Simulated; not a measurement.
# Predicting a coupling of FeO in P1, not its usual structure from a short series in U

One exchange coupling of FeO in P1, not its usual structure was computed for several values of U. Fit a simple law to all rows but one, and predict the row left out.

Calculated with an electronic-structure code; LDA with U = 4.5 eV on Fe d; plane-wave spin-polarised DFT, collinear, default PAW files, exchange couplings from one run's states.

In doubt: couplings from runs with rigid moments are approximate, which bears on exchange couplings and what follows from them; warnings of the run leave room for a lower electronic state (in some of the runs), so energies may not be the lowest and differences between runs may mislead.

## (1) Starting point

The cell holds 16 atoms: 8 Fe and 8 O. Its edges and angles: a = 6.309 Å, b = 6.184 Å, c = 5.353 Å, α = 107.2°, β = 106.3°, γ = 59.9°.

Coordinates:

```cif
data_structure
_symmetry_space_group_name_H-M 'P1'
_symmetry_Int_Tables_number 1
_cell_length_a 3.1546
_cell_length_b 5.3497
_cell_length_c 5.3530
_cell_angle_alpha 100.132
_cell_angle_beta 106.312
_cell_angle_gamma 90.554
_cell_volume 85.18
loop_
_atom_site_label
_atom_site_type_symbol
_atom_site_symmetry_multiplicity
_atom_site_Wyckoff_symbol
_atom_site_fract_x
_atom_site_fract_y
_atom_site_fract_z
_atom_site_occupancy
Fe1 Fe 1 a 0.49578 0.50063 0.99901 1
Fe2 Fe 1 a 0.75123 0.25075 0.49962 1
Fe3 Fe 1 a 0.00268 0.99984 0.00130 1
Fe4 Fe 1 a 0.24961 0.75090 0.49978 1
O1 O 1 a 0.87226 0.64361 0.74808 1
O2 O 1 a 0.39003 0.14308 0.74941 1
O3 O 1 a 0.11163 0.35592 0.25050 1
O4 O 1 a 0.62677 0.85527 0.25230 1
```

## (2) The reference run

input.yaml reads:

```yaml
crystal:
  lattice:
    - [6.3092578724, 0.0, 0.0]
    - [3.1029259897, 5.349404827, 0.0]
    - [-1.5034383105, -0.9562319047, 5.0477312653]
  atoms:
    - { symbol: Fe, position: [0.997579, 0.500626, 0.999008], spin: 3.4 }
    - { symbol: Fe, position: [0.497579, 0.500626, 0.999008], spin: -3.4 }
    - { symbol: Fe, position: [0.250238, 0.250754, 0.499625], spin: -3.4 }
    - { symbol: Fe, position: [0.750238, 0.250754, 0.499625], spin: 3.4 }
    - { symbol: Fe, position: [0.501418, 0.999844, 0.001298], spin: 3.4 }
    - { symbol: Fe, position: [0.001418, 0.999844, 0.001298], spin: -3.4 }
    - { symbol: Fe, position: [0.7493575, 0.750896, 0.499775], spin: 3.4 }
    - { symbol: Fe, position: [0.2493575, 0.750896, 0.499775], spin: -3.4 }
    - { symbol: O, position: [0.114327, 0.643608, 0.748079] }
    - { symbol: O, position: [0.614327, 0.643608, 0.748079] }
    - { symbol: O, position: [0.123475, 0.143084, 0.749411] }
    - { symbol: O, position: [0.623475, 0.143084, 0.749411] }
    - { symbol: O, position: [0.8778545, 0.355918, 0.250501] }
    - { symbol: O, position: [0.3778545, 0.355918, 0.250501] }
    - { symbol: O, position: [0.88575, 0.855272, 0.252302] }
    - { symbol: O, position: [0.38575, 0.855272, 0.252302] }
magnetization:
  spin_polarized: true
kpoints:
  mp_grid: { grid: [5, 5, 5] }
  band_path:
    path:
      - [0.0, 0.0, 0.0]
      - [0.0, 0.0, 0.5]
      - [-0.5, 0.0, 0.0]
      - [0.0, 0.0, 0.0]
      - [0.0, -0.5, 0.0]
      - [-0.5, -0.5, 0.5]
      - [0.0, 0.0, 0.0]
    npoints: 11
hamiltonian:
  xc: lda
  hubbard:
    sites: [{ species: Fe, l: d, u_eff: 4.5, starting_ns: occupation_matrices }]
    projectors: ortho-atomic
scf:
  occupations: { method: fermi_dirac, width: 0.05 }
  lower_state_search: "off"
output:
  write_bands: true
  eigenstates:
    nscf_kmesh: { grid: [5, 5, 5] }
    top_band: c176
    exchange_couplings: { magnetic: [{ species: Fe }], moments: rigid }
checkpoint:
  read: ground.run
```

On the command line:

```sh
> dft run input.yaml --threads 8 --pin off --max-ram 15360MiB --backend cpu --events-out ev --progress --plain --runs-dir out
```

Numbers of over 12 decimals in the logs are rounded to 6 here.

Log:

```text
[...]
k-point 1 ↑: bands = [... 84 lower, 11.2747, 11.3250, 11.5300, 11.7528, 13.8588, 14.6049, 14.7674, 14.8945, ... 30 higher]
  k-point 2 ↑: bands = [... 84 lower, 11.3660, 11.4444, 11.5471, 11.6877, 14.5086, 14.6851, 14.8474, 14.9429, ... 30 higher]
  k-point 62 ↓: bands = [... 84 lower, 11.2172, 11.2857, 11.3381, 11.4990, 14.7247, 14.8284, 14.9068, 14.9201, ... 30 higher]
Occupation matrices written to <dir>
[key lines of the parts left out:]
SCF converged after 11 iterations
Magnetization: -0.0000 μB (88.0000 up, 88.0000 down)
Free energy (F): -39781.054262 eV
Fermi energy:    12.535315 eV
```

Elapsed: 3.4 min, on 8 threads of Intel Xeon Platinum 8223CL at 3.00GHz (Skylake/Cascade Lake), shared host; peak memory 5.4 GiB.

The state is antiferromagnetic, the couplings are taken by the formula for rigid moments, and E = −Σ J_ij e_i·e_j over ordered pairs of unit vectors. The series follows the Fe–Fe pairs at 4.38 Å that are the strongest in this run (other pairs at that distance have -4.81 to -4.81 meV and are not followed). The other runs read the same saved state with another U_eff and converge it again.

## (3) The series

| U (eV) | J (meV) | mean-field temperature (K) | largest moment (μB) | cheapest rotation on the mesh | gap |
| --- | --- | --- | --- | --- | --- |
| 2.25 | -7.886 | 419 | 3.38 | negative | open |
| 3.38 | -6.514 | 327 | 3.41 | negative | open |
| 4.5 | -5.221 | 256 | 3.44 | negative | open |
| 5.62 | ? | ? | ? | ? | ? |
| 6.75 | -3.156 | 154 | 3.48 | negative | open |

The cheapest rotation is the lowest energy of a small turn of the moments; a negative one marks a state that is not the lowest by its couplings. Wanted: J at U = 5.62 eV.

## (4) The fit

As a first guess: antiferromagnetic exchange by virtual hops, direct or through an anion, goes as t²/(U + Δ) in its simplest form, with a hopping t and an offset Δ that U does not change. Then 1/|J| is a straight line in U: 1/|J| = a + b U.

| x = U | y = 1/\|J\| | x − x̄ | y − ȳ | fit |
| --- | --- | --- | --- | --- |
| 2.25 | 0.1268 | -1.97 | -0.0704 | 0.1123 |
| 3.38 | 0.1535 | -0.840 | -0.0437 | 0.1610 |
| 4.5 | 0.1915 | 0.280 | -0.00564 | 0.2092 |
| 6.75 | 0.3169 | 2.53 | 0.120 | 0.3061 |

With x̄ = 4.22 and ȳ = 0.1972, least squares gives b = Σ(x − x̄)(y − ȳ)/Σ(x − x̄)² = 0.04306 and a = ȳ − b x̄ = 0.01546. At x = 5.62 the line gives y = 0.2575, so J = -3.88 meV.

## (5) What came out

```
J predicted by the fit                     : -3.88 meV
J of the withheld run                      : -4.10 meV
mean-field temperature of the withheld run : 199 K
largest moment of the withheld run         : 3.46 μB
its cheapest rotation and gap              : negative, open
```

In words: The fit predicts -3.88 meV, and the withheld run gave -4.10 meV: a miss of 5.3 %. The line holds the rows used within 13 % of J, so the simple law is only rough over this range. No offset Δ is read from this fit. A straight line in J itself holds these rows as well or better (within 4 %), so the series does not single out the hopping form. In 5 of the 5 runs the program gave no Tyablikov temperature (state not lowest). In every row the state is not the lowest by its own couplings, so another order may lie lower. At 6.75 another pair is stronger than the one followed. Where the cheapest rotation is negative the state is not the lowest by its own couplings, or nearly so, and the mean-field temperature can be that of another order; the fit is made on J alone.

What this leaves open: Couplings at rigid moments can miss size and sign. Temperatures are mean-field values for classical spins, which lie above the model's own transition. Against total energies, these couplings put the other orders at 12 meV («antiferro q=(0,1/2,0) +−+−+−+−», self-consistent 4.8), 9.4 meV («antiferro ++−−», self-consistent 7.3), 37 meV («ferro ++++», self-consistent 23) and 37 meV («antiferro q=(0,0,1/2) +−−++−+−», self-consistent 35) a magnetic atom above «antiferro q=(1/2,1/2,0) +−−++−+−» (free energies at a smearing of 0.05 eV; pairs out to 6.2 Å, the last 1 Å of which moves the sums by up to 0.84 meV; q in fractions of the reciprocal vectors of the smallest cell; some runs did not keep their typed orbital occupations). The cell is a computed entry of a database, at its computed volume; whether it is the phase that this substance takes at low temperature was not checked, so the results belong to this structure alone. The program's own search for lower states was off in the run that this rests on.

[Logs and program files are shortened in this print: banners, set-up blocks, solver, clock and traceback lines can be left out without a mark of their own.]

[Logs are printed without paths, hosts, clocks, repeated set-up lines and the standing remarks that a program may print on its own settings, such as how far it seeks lower states.]

[Hosts, paths, dates, database ids (printed as entryN), source tags and the programs' standing remarks are cut or masked in the printed files.]

[Where a cell is said to come from a database of computed structures, the database is the Materials Project.]
